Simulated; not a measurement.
# Bands by layer and vacuum level of the (100) face of hcp Zn (14-atom slab), part 2 of 3

How far below the vacuum do the levels of the (100) face of hcp Zn (14-atom slab) lie, and where along the normal do they sit?

DFT, PBEsol, plane-wave PAW, default files, scalar-relativistic.

So far, work function, upper face (eV): step 3 (relaxation) 4.34.

### 4. Bands by layer

The main run: bands along the zone's path, each state's share in the top and middle regions, the DOS and the planar potential.

Input file input.yaml:

```yaml
crystal:
  lattice:
    - [2.67, 0.0, 0.0]
    - [0.0, 4.966, 0.0]
    - [0.0, 0.0, 27.644489578]
  atoms:
    - { symbol: Zn, position: [0.75, 0.25, 0.7561352835] }
    - { symbol: Zn, position: [0.25, 0.75, 0.7431281784] }
    - { symbol: Zn, position: [0.25, 0.25, 0.6757507255] }
    - { symbol: Zn, position: [0.75, 0.75, 0.6556095516] }
    - { symbol: Zn, position: [0.75, 0.25, 0.597584335] }
    - { symbol: Zn, position: [0.25, 0.75, 0.569703096] }
    - { symbol: Zn, position: [0.25, 0.25, 0.513940619] }
    - { symbol: Zn, position: [0.75, 0.75, 0.486059381] }
    - { symbol: Zn, position: [0.75, 0.25, 0.430296904] }
    - { symbol: Zn, position: [0.25, 0.75, 0.402415665] }
    - { symbol: Zn, position: [0.25, 0.25, 0.3443904484] }
    - { symbol: Zn, position: [0.75, 0.75, 0.3242492745] }
    - { symbol: Zn, position: [0.75, 0.25, 0.2568718216] }
    - { symbol: Zn, position: [0.25, 0.75, 0.2438647165] }
kpoints:
  mp_grid: { grid: [14, 8, 1] }
scf:
  occupations: { method: fermi_dirac, width: 0.05 }
  n_extra_bands: 13
hamiltonian:
  xc: pbesol
  pseudopotentials: { kind: paw }
output:
  forces: true
  write_potential: true
  volumetric_format: []
  efg: { contact_densities: true }
  dos:
    projected: true
    de: 0.05
    e_range: [-30, 12]
    method: { smearing: { sigma: 0.15, scheme: gaussian } }
  eigenstates:
    kpoints:
      - [0.5, 0.0, 0.0]
      - [0.45833333, 0.0, 0.0]
      - [0.41666667, 0.0, 0.0]
      - [0.375, 0.0, 0.0]
      - [0.33333333, 0.0, 0.0]
      - [0.29166667, 0.0, 0.0]
      # [... 28 more points ...]
      - [0.5, 0.16666667, 0.0]
      - [0.5, 0.08333333, 0.0]
    e_range: [-8.0, 4.0]
    unfold:
      supercell_matrix: [[1, 0, 0], [0, 1, 0], [0, 0, 1]]
      layers:
        axis: 3
        edges: [0.09917, 0.33432, 0.409544, 0.590456, 0.665679, 0.900828]
```

On the command line:

```bash
> dft run input.yaml --threads 4 --pin off --max-ram 12288MiB --backend cpu --events-out ev --progress --plain --runs-dir out
```

Numbers of over 12 decimals in the logs are rounded to 6 here.

Output:

```text
[...]
Crystal: 14 atoms, lattice volume = 366.544 Å³
Basis set: ecut = 420 eV, 7225 PW (Γ), exchange–correlation on 36×72×384 points (8 copies of the dense FFT grid, shifted against one another)
Bands: 97, of which v1, the nominal top of the filled ones, is band 84 counted from 1 (83 counted from 0)
Symmetry: 8 space group operations
[...]
k-points: 40 of 112
[...]
SCF iter   1: F=—  HF=-45930.773055 eV  |F-HF|=—  |Δ(HF+E_count)|=         —  Δρ=3.14e-3  dr2=1.28e-1  ethr=1.77e-3  ⟨swp⟩=12.5  Hψ=21835  notcnv=0  defer=64
[...]
SCF iter   8: F=-45930.771661 eV  HF=-45930.771661 eV  |F-HF|=2.03e-8  |Δ(HF+E_count)|=   5.00e-8  Δρ=4.95e-6  dr2=8.46e-8  ethr=5.95e-11  ⟨swp⟩=18.1  Hψ=44714  notcnv=0
SCF 1 converged in 8 iterations: F = -45930.771661 eV  dr2 = 8.46e-8
[...]
SCF converged after 8 iterations
Free energy (F): -45930.771661 eV
[...]
Internal energy: -45930.734211 eV  (E = F + TS)
E sigma→0 (E₀):  -45930.752936 eV
Entropy (-TS):   -0.037450 eV (-2.675 meV/atom)
Fermi energy:    4.495219 eV
[...]
--- Forces (eV/Å), atoms counted from 1 ---
  atom   1  Zn    -0.00000000     0.00000000    -0.01374793
  atom   2  Zn     0.00000000    -0.00000000    -0.04272895
  atom   3  Zn    -0.00000000     0.00000000    -0.00840770
  atom   4  Zn     0.00000000    -0.00000000    -0.00247585
  atom   5  Zn     0.00000000     0.00000000    -0.50570637
  atom   6  Zn     0.00000000     0.00000000     0.11730902
  atom   7  Zn     0.00000000     0.00000000    -0.04903014
  atom   8  Zn     0.00000000     0.00000000     0.04903014
  atom   9  Zn     0.00000000    -0.00000000    -0.11730902
  atom  10  Zn     0.00000000     0.00000000     0.50570637
  atom  11  Zn     0.00000000     0.00000000     0.00247585
  atom  12  Zn    -0.00000000    -0.00000000     0.00840770
  atom  13  Zn     0.00000000     0.00000000     0.04272895
  atom  14  Zn     0.00000000    -0.00000000     0.01374793
  max |Σ_I F_I| component: 1.14e-16 eV/Å
--- PAW observables at the nuclei: V_zz in 10²¹ V/m², potentials from the cell's mean, atoms counted from 1 ---
  atom   1  Zn V_zz =    -4.459037   η = 0.8096   by run symmetry: allowed
            electrostatic potential = -3938.824650 V   contact ρ = 166284.291559 e/Å³
  atom   2  Zn V_zz =    -3.845240   η = 0.2924   by run symmetry: allowed
            electrostatic potential = -3938.978702 V   contact ρ = 166283.645574 e/Å³
  atom   3  Zn V_zz =    +3.774609   η = 0.3901   by run symmetry: allowed
            electrostatic potential = -3938.609706 V   contact ρ = 166284.130143 e/Å³
  atom   4  Zn V_zz =    +3.074506   η = 0.5123   by run symmetry: allowed
            electrostatic potential = -3938.724732 V   contact ρ = 166282.451277 e/Å³
  atom   5  Zn V_zz =    +4.236291   η = 0.0305   by run symmetry: allowed
            electrostatic potential = -3938.594406 V   contact ρ = 166282.492917 e/Å³
  atom   6  Zn V_zz =    +3.707293   η = 0.1857   by run symmetry: allowed
            electrostatic potential = -3938.647218 V   contact ρ = 166281.494811 e/Å³
  atom   7  Zn V_zz =    +3.805762   η = 0.0096   by run symmetry: allowed
            electrostatic potential = -3938.621331 V   contact ρ = 166281.551490 e/Å³
  atom   8  Zn V_zz =    +3.805762   η = 0.0096   by run symmetry: allowed
            electrostatic potential = -3938.621331 V   contact ρ = 166281.551490 e/Å³
  atom   9  Zn V_zz =    +3.707293   η = 0.1857   by run symmetry: allowed
            electrostatic potential = -3938.647218 V   contact ρ = 166281.494811 e/Å³
  atom  10  Zn V_zz =    +4.236291   η = 0.0305   by run symmetry: allowed
            electrostatic potential = -3938.594406 V   contact ρ = 166282.492917 e/Å³
  atom  11  Zn V_zz =    +3.074506   η = 0.5123   by run symmetry: allowed
            electrostatic potential = -3938.724732 V   contact ρ = 166282.451277 e/Å³
  atom  12  Zn V_zz =    +3.774609   η = 0.3901   by run symmetry: allowed
            electrostatic potential = -3938.609706 V   contact ρ = 166284.130143 e/Å³
  atom  13  Zn V_zz =    -3.845240   η = 0.2924   by run symmetry: allowed
            electrostatic potential = -3938.978702 V   contact ρ = 166283.645574 e/Å³
  atom  14  Zn V_zz =    -4.459037   η = 0.8096   by run symmetry: allowed
            electrostatic potential = -3938.824650 V   contact ρ = 166284.291559 e/Å³
--- Band table (eV; the first three rows and the last of 40) ---
  k-point 0: bands = [... 80 lower, 1.7813, 2.2508, 2.4111, 2.4601, 2.9540, 3.4655, 3.8635, 4.2653, ... 9 higher]
  k-point 1: bands = [... 80 lower, 1.7113, 2.4886, 2.6945, 3.0068, 3.3761, 3.8533, 4.0480, 4.5573, ... 9 higher]
  k-point 2: bands = [... 80 lower, 1.4330, 1.4661, 2.7435, 2.7970, 4.3927, 4.6268, 4.8658, 5.2515, ... 9 higher]
  k-point 39: bands = [... 80 lower, 2.8231, 2.8231, 3.2710, 3.2710, 4.8401, 4.8401, 5.2175, 5.2175, ... 9 higher]
```

The job ended after 43 s (4 threads of Intel Xeon 6975P-C (Granite Rapids), shared host; peak memory 1.9 GiB).

Numbers from this step:

| Property | Result |
| --- | --- |
| free energy | -45930.7717 eV |
| energy at zero smearing | -45930.7529 eV |
| smearing term TS | 0.03745 eV |
| Fermi energy | 4.495 eV |
| zero of energy | Fermi level |
| share of occupied states in no projected shell | 0.0437 of the occupied states in the window |
| DOS at the Fermi level | 4.613 states/eV/cell |
| work function, upper face | 4.320 eV |
| work function, lower face | 4.320 eV |

A(k,E), total over k along the path and E. Zero: Fermi level.

Ten even steps from '_' (0.3 eV⁻¹) to '@' (45.4 eV⁻¹), each cell a mean:
```
....____________________________________________________________________..
....______________________________________________________________..____..
..__________________________________________________..______..________....
______________________________________________________..__________________
__________________________________________________________________..______
________..____________________________________________________..__________
____________________________________________________________________..____
______..__________________________________________________________..______
________________________________________________________________..________
__________________________________________________________..__....________
____________________________________________________________....__________
____________________________________________________________....__________
______________________________________________________________..__________
__________________________________________________________________________
__________________________________________________________________________
__________________________________________________________________________
__________________________________________________________________________
____________________________________________________..____________________
______..______________________......................______________________
::::::::::::::::::::::::::::::::------------::::::::::::::--------::::::::
####%%%%%%%%%%####%%%%%%%%%%%%%%%%@@@@@@%%%%%%####%%%%%%%%%%%%%%%%%%%%%%##
%%%%%%%%@@@@@@@@@@@@%%%%%%%%%%%%%%%%%%%%%%%%%%@@%%%%####**********####%%%%
```
Columns: k along the path (Å⁻¹) from 0 to 3.62; rows upwards: E (eV) from -7.7 to 3.18.

A(k,E), top over k along the path and E. Zero: Fermi level.

Values in eV⁻¹, 12 rows by 16 columns, each cell a mean:
```
1.1 0.8 0.7 0.4 0.5 0.5 0.5 0.4 0.1 0.2 0.4 0.8 0.7 0.6 0.7 0.9
0.7 0.9 0.7 0.5 0.5 0.5 0.5 0.4 0.4 0.3 0.2 0.7 0.8 0.8 0.8 0.9
0.5 0.8 0.7 0.5 0.4 0.4 0.4 0.1 0.1 0.1 0.4 0.3 0.9 0.9 0.8 0.4
0.5 0.8 0.8 0.6 0.6 0.6 0.6 0.3 0.3 0.5 0.3 0.4 0.4 0.5 0.5 0.5
0.5 0.5 0.7 0.8 0.6 0.6 0.3 0.4 0.4 0.3 0.4 0.3 0.7 0.9 0.9 0.5
0.5 0.3 0.5 0.8 0.9 0.9 0.5 0.4 0.5 0.4 0.3 0.4 0.8 1.3 0.6 0.5
0.6 0.2 0.2 0.5 0.8 0.7 0.5 0.3 0.2 0.3 0.4 0.5 0.7 0.8 0.7 0.6
0.5 0.3 0.3 0.2 0.3 0.5 0.5 0.4 0.4 0.4 0.5 0.6 0.6 0.2 0.5 0.7
0.4 0.4 0.3 0.3 0.3 0.3 0.6 0.5 0.4 0.6 0.6 0.7 0.3 0.2 0.2 0.3
0.4 0.6 0.6 0.5 0.5 0.5 0.7 0.8 0.8 0.9 1.0 0.8 0.4 0.4 0.4 0.4
2.8 2.7 2.6 2.7 3.1 3.2 3.3 3.5 3.5 3.2 2.9 3.0 3.4 3.5 3.2 2.9
8.6 9.0 9.5 9.1 8.5 8.3 8.4 8.6 8.7 9.0 9.0 8.2 7.4 7.2 7.9 8.5
```
Columns: k along the path (Å⁻¹) from 0 to 3.62; rows upwards: E (eV) from -7.7 to 3.18.

A(k,E), middle over k along the path and E. Zero: Fermi level.

Values in eV⁻¹, 12 rows by 16 columns, each cell a mean:
```
 1.8  0.9  0.9  0.4  0.5  0.6  0.6  0.5  0.1  0.3  0.6  1.0  0.8  0.7  0.8  1.6
 1.4  1.1  0.8  0.5  0.4  0.4  0.6  0.7  0.6  0.4  0.2  1.1  0.9  0.9  0.9  1.4
 0.9  0.9  0.8  0.6  0.5  0.5  0.5  0.2  0.1  0.1  0.3  0.5  1.3  1.2  1.3  1.0
 0.7  1.4  0.9  0.6  0.7  0.7  0.7  0.2  0.2  0.3  0.3  0.6  0.6  0.7  0.7  0.7
 0.6  1.1  1.0  0.8  0.6  0.7  0.5  0.3  0.2  0.3  0.4  0.4  0.8  0.5  1.1  0.5
 0.6  0.6  1.0  1.1  1.0  1.0  0.5  0.4  0.4  0.4  0.4  0.5  1.2  1.8  0.9  0.5
 0.7  0.3  0.3  1.1  1.3  1.0  0.5  0.4  0.2  0.4  0.5  0.5  0.9  1.9  0.9  0.7
 0.9  0.3  0.4  0.3  0.6  0.8  0.5  0.5  0.7  0.5  0.5  0.7  1.1  0.6  1.3  1.2
 0.7  0.5  0.4  0.4  0.4  0.5  0.8  0.6  0.5  0.6  0.7  1.0  0.7  0.2  0.4  0.6
 0.6  0.8  0.6  0.6  0.6  0.6  0.9  0.9  0.9  1.0  1.2  1.3  0.5  0.4  0.4  0.4
 2.5  2.6  2.3  2.1  2.3  2.4  2.6  3.1  3.2  3.1  3.0  2.4  2.6  2.7  2.6  2.5
11.3 11.8 12.9 12.9 12.8 12.9 12.6 12.4 12.4 12.1 11.9 11.5 10.8 10.6 10.9 11.1
```
Columns: k along the path (Å⁻¹) from 0 to 3.62; rows upwards: E (eV) from -7.7 to 3.18.

Peaks of A(k,E) at the labelled points: for each region the eleven nearest the zero at most, each over 6 % of that point's highest, and the highest may be left out; weight and spread sum the levels within three half widths or 0.3 eV, so near peaks share levels. Peaks of the spectral function, the first 40 of 86 rows:

| point | weight on | E (eV) | A (1/eV) | weight near the peak | rms spread of levels (eV) |
| --- | --- | --- | --- | --- | --- |
| X | total | -7.12 | 39.74 | 52 | 0.278 |
| X | total | -4.02 | 4.642 | 4 | 0.169 |
| X | total | -3.74 | 4.75 | 4 | 0.169 |
| X | total | -3.1 | 4.058 | 2 | 0 |
| X | total | -2.2 | 3.732 | 2 | 0 |
| X | total | -1.08 | 3.601 | 2 | 0 |
| X | total | 0.16 | 3.629 | 2 | 0 |
| X | total | 1.18 | 3.87 | 2 | 0 |
| X | total | 2.18 | 6.482 | 8 | 0.289 |
| X | total | 3.08 | 5.173 | 8 | 0.407 |
| X | top | -7.08 | 9.881 | 12.12 | 0.277 |
| X | top | -3.72 | 0.883 | 0.552 | 0.149 |
| X | top | -3.1 | 1.015 | 0.523 | 0 |
| X | top | -2.2 | 1.054 | 0.585 | 0 |
| X | top | -1.08 | 0.833 | 0.462 | 0 |
| X | top | 0.16 | 0.865 | 0.49 | 0 |
| X | top | 2.52 | 1.373 | 1.655 | 0.362 |
| X | top | 3.1 | 0.803 | 1.641 | 0.478 |
| X | middle | -7.46 | 13.58 | 15.68 | 0.283 |
| X | middle | -4.04 | 2.047 | 1.422 | 0.142 |
| X | middle | -3.1 | 1.309 | 0.67 | 0 |
| X | middle | -2.2 | 0.976 | 0.509 | 0 |
| X | middle | -1.08 | 0.918 | 0.498 | 0 |
| X | middle | 0.16 | 1.046 | 0.562 | 0 |
| X | middle | 1.18 | 1.637 | 0.891 | 0 |
| X | middle | 2.2 | 2.381 | 3.069 | 0.296 |
| X | middle | 2.74 | 2.712 | 3.058 | 0.311 |
| Γ | total | -7.36 | 45.08 | 56 | 0.291 |
| Γ | total | -3.36 | 4.168 | 4 | 0.232 |
| Γ | total | -2.9 | 4.934 | 5 | 0.273 |
| Γ | total | -2.1 | 4.949 | 4 | 0.263 |
| Γ | total | -1.56 | 2.786 | 4 | 0.428 |
| Γ | total | -0.64 | 2.74 | 3 | 0.327 |
| Γ | total | 2.88 | 3.227 | 3 | 0.241 |
| Γ | top | -5.1 | 0.574 | 0.209 | 0 |
| Γ | top | -3.34 | 0.834 | 0.689 | 0.229 |
| Γ | top | -2.84 | 0.883 | 1.139 | 0.425 |
| Γ | top | -2.1 | 1.355 | 1.122 | 0.258 |
| Γ | top | -1.56 | 0.735 | 1.122 | 0.426 |
| Γ | top | -1.02 | 0.684 | 0.756 | 0.367 |

The DOS has structure finer than the step of the table below, so its rows give means over 1 eV, whole bins alone (the curve runs from -12.1 to 3.33 eV). Peaks (eV: height): total -7.1: 122; Zn 3d -7.1: 121; Zn 4s -8.3: 4.17, -5.0: 2.96, -3.3: 3.02, -2.3: 2.97; Zn 4p* 0.1: 3.28, 2.4: 5.28, 2.8: 5.02, 3.2: 5.47.

* holds the states left over by the projection beside any projected weight of its own. Table of DOS by E, zero at the Fermi level; means over each step; values in states/eV/cell:

| E (eV) | total | Zn 3d | Zn 4s | Zn 4p* |
| --- | --- | --- | --- | --- |
| -11 | 4.0e-4 | 0 | 3.9e-4 | 0 |
| -10 | 0.626 | 0.0141 | 0.609 | 0.00273 |
| -9 | 2.59 | 0.795 | 1.78 | 0.0121 |
| -8 | 58.1 | 54.8 | 3.09 | 0.207 |
| -7 | 82.7 | 81.2 | 1.32 | 0.161 |
| -6 | 3.36 | 1.33 | 1.94 | 0.0923 |
| -5 | 3.13 | 0.551 | 2.35 | 0.226 |
| -4 | 3.27 | 0.353 | 2.47 | 0.448 |
| -3 | 3.74 | 0.263 | 2.61 | 0.863 |
| -2 | 4.33 | 0.190 | 2.48 | 1.66 |
| -1 | 4.34 | 0.117 | 1.75 | 2.47 |
| 0 | 4.03 | 0.0755 | 1.22 | 2.74 |
| 1 | 4.36 | 0.0816 | 1.65 | 2.63 |
| 2 | 5.24 | 0.0636 | 1.51 | 3.66 |

Sums over each group's atoms; a table of it gives point samples, which can step over narrow peaks. DOS of the group against E, zero at the Fermi level; 7 of 10 lines; values in states/eV:

| E (eV) | other layers: Zn 3d | middle: Zn 3d | other layers: Zn 4s | layer 2: Zn 3d | layer 1: Zn 3d | layer 3: Zn 3d | middle: Zn 4s |
| --- | --- | --- | --- | --- | --- | --- | --- |
| -11.0 | 0 | 0 | 0 | 0 | 0 | 0 | 0 |
| -10.5 | 1.1e-4 | 2.8e-5 | 0.0136 | 0 | 0 | 2.8e-5 | 0.00541 |
| -10.0 | 0.00556 | 0.00125 | 0.401 | 9.8e-5 | 3.5e-4 | 0.00140 | 0.136 |
| -9.5 | 0.0351 | 0.00868 | 0.851 | 0.00101 | 0.00254 | 0.00826 | 0.157 |
| -9.0 | 0.184 | 0.0476 | 1.18 | 0.00576 | 0.0121 | 0.0424 | 0.331 |
| -8.5 | 5.73 | 1.43 | 1.98 | 0.0505 | 0.187 | 1.20 | 0.527 |
| -8.0 | 38.4 | 11.0 | 2.29 | 0.874 | 2.05 | 6.63 | 0.464 |
| -7.5 | 61.4 | 14.6 | 1.07 | 5.18 | 6.98 | 5.89 | 0.222 |
| -7.0 | 69.2 | 13.1 | 0.788 | 11.9 | 9.88 | 5.84 | 0.160 |
| -6.5 | 4.75 | 0.399 | 1.02 | 1.88 | 0.786 | 0.281 | 0.248 |
| -6.0 | 0.599 | 0.131 | 1.17 | 0.0779 | 0.0537 | 0.0594 | 0.270 |
| -5.5 | 0.448 | 0.101 | 1.29 | 0.0462 | 0.0381 | 0.0503 | 0.309 |
| -5.0 | 0.401 | 0.0808 | 1.81 | 0.0443 | 0.0369 | 0.0502 | 0.332 |
| -4.5 | 0.279 | 0.0613 | 1.50 | 0.0292 | 0.0250 | 0.0355 | 0.373 |
| -4.0 | 0.248 | 0.0548 | 1.74 | 0.0236 | 0.0192 | 0.0318 | 0.355 |
| -3.5 | 0.178 | 0.0387 | 1.54 | 0.0177 | 0.0160 | 0.0239 | 0.271 |
| -3.0 | 0.183 | 0.0434 | 1.81 | 0.0182 | 0.0175 | 0.0240 | 0.400 |
| -2.5 | 0.141 | 0.0299 | 1.57 | 0.0134 | 0.0128 | 0.0173 | 0.304 |
| -2.0 | 0.128 | 0.0302 | 1.65 | 0.0142 | 0.0113 | 0.0155 | 0.351 |
| -1.5 | 0.0926 | 0.0190 | 1.30 | 0.0103 | 0.00970 | 0.0105 | 0.248 |
| -1.0 | 0.0813 | 0.0210 | 1.17 | 0.00679 | 0.00794 | 0.0122 | 0.237 |
| -0.5 | 0.0582 | 0.0130 | 0.877 | 0.00582 | 0.00641 | 0.00711 | 0.197 |
| 0.0 | 0.0511 | 0.0112 | 0.886 | 0.00518 | 0.00554 | 0.00601 | 0.171 |
| 0.5 | 0.0558 | 0.0138 | 0.841 | 0.00535 | 0.00547 | 0.00596 | 0.231 |
| 1.0 | 0.0442 | 0.0102 | 0.943 | 0.00414 | 0.00411 | 0.00473 | 0.171 |
| 1.5 | 0.0548 | 0.0133 | 1.21 | 0.00530 | 0.00538 | 0.00646 | 0.287 |
| 2.0 | 0.0329 | 0.00943 | 0.797 | 0.00289 | 0.00311 | 0.00334 | 0.164 |
| 2.5 | 0.0391 | 0.00992 | 0.903 | 0.00322 | 0.00328 | 0.00461 | 0.180 |
| 3.0 | 0.0285 | 0.00616 | 0.570 | 0.00213 | 0.00234 | 0.00370 | 0.165 |

This run's widths, added to any smearing of the DOS itself: Gaussian 0.45 eV, Lorentzian 0.1 eV. Table of intensity by binding energy, zero at the Fermi level; values in % of the maximum within 13 eV:

| binding energy (eV) | 21.2 eV | 40.8 eV | 1486.7 eV | 5414.7 eV | 9251.7 eV |
| --- | --- | --- | --- | --- | --- |
| -1 | 0.0428 | 0.0336 | 0.0451 | 0.128 | 0.263 |
| 0 | 0.461 | 0.130 | 0.410 | 2.54 | 5.93 |
| 1 | 0.935 | 0.298 | 1.00 | 6.63 | 15.8 |
| 2 | 0.856 | 0.420 | 1.31 | 8.94 | 21.7 |
| 3 | 0.757 | 0.528 | 1.43 | 9.46 | 23.0 |
| 4 | 0.783 | 0.659 | 1.49 | 8.88 | 21.4 |
| 5 | 1.14 | 1.07 | 1.87 | 8.97 | 21.1 |
| 6 | 2.96 | 3.06 | 3.47 | 8.93 | 18.3 |
| 7 | 91.5 | 95.8 | 89.1 | 88.7 | 88.8 |
| 8 | 49.8 | 38.6 | 54.5 | 62.5 | 74.4 |
| 9 | 1.72 | 1.40 | 2.36 | 7.43 | 16.1 |
| 10 | 0.392 | 0.346 | 0.600 | 2.43 | 5.58 |
| 11 | 0.177 | 0.160 | 0.189 | 0.266 | 0.396 |
| 12 | - | 0.0966 | 0.112 | 0.146 | 0.202 |

Maxima picked by a test of local sharpness, so broad peaks and shoulders can be missing; peaks within 0.45 eV of a curve's cut are left out. Valence peaks, by row:

| photon energy (eV) | binding energy (eV) | height (% of the maximum within 13 eV) | main shell | its share (%) |
| --- | --- | --- | --- | --- |
| 21.2 | 7.2 | 100 | Zn 3d | 99.87 |
| 40.8 | 7.1 | 100 | Zn 3d | 99.92 |
| 1487 | 7.2 | 100 | Zn 3d | 99.48 |
| 5415 | 7.2 | 100 | Zn 3d | 95.36 |
| 5415 | 3.15 | 9.626 | Zn 4s | 92.95 |
| 5415 | 2.2 | 9.18 | Zn 4s | 91.6 |
| 9252 | 7.25 | 100 | Zn 3d | 87.98 |
| 9252 | 5.75 | 18.78 | Zn 4s | 90.86 |
| 9252 | 4.85 | 21.52 | Zn 4s | 95.64 |
| 9252 | 4.05 | 21.48 | Zn 4s | 96.52 |
| 9252 | 3.1 | 23.42 | Zn 4s | 96.41 |
| 9252 | 2.2 | 22.29 | Zn 4s | 95.22 |

(Continued in part 3 of 3.)

[Logs are printed without paths, hosts, clocks, repeated set-up lines and the standing remarks that a program may print on its own settings, such as how far it seeks lower states.]

[Hosts, paths, dates, database ids (printed as entryN), source tags and the programs' standing remarks are cut or masked in the printed files.]

[Maps of the electrostatic potential energy from the program leave out the sawtooth potential of an applied field or a dipole correction, so their vacuum need not be flat; work functions include it.]
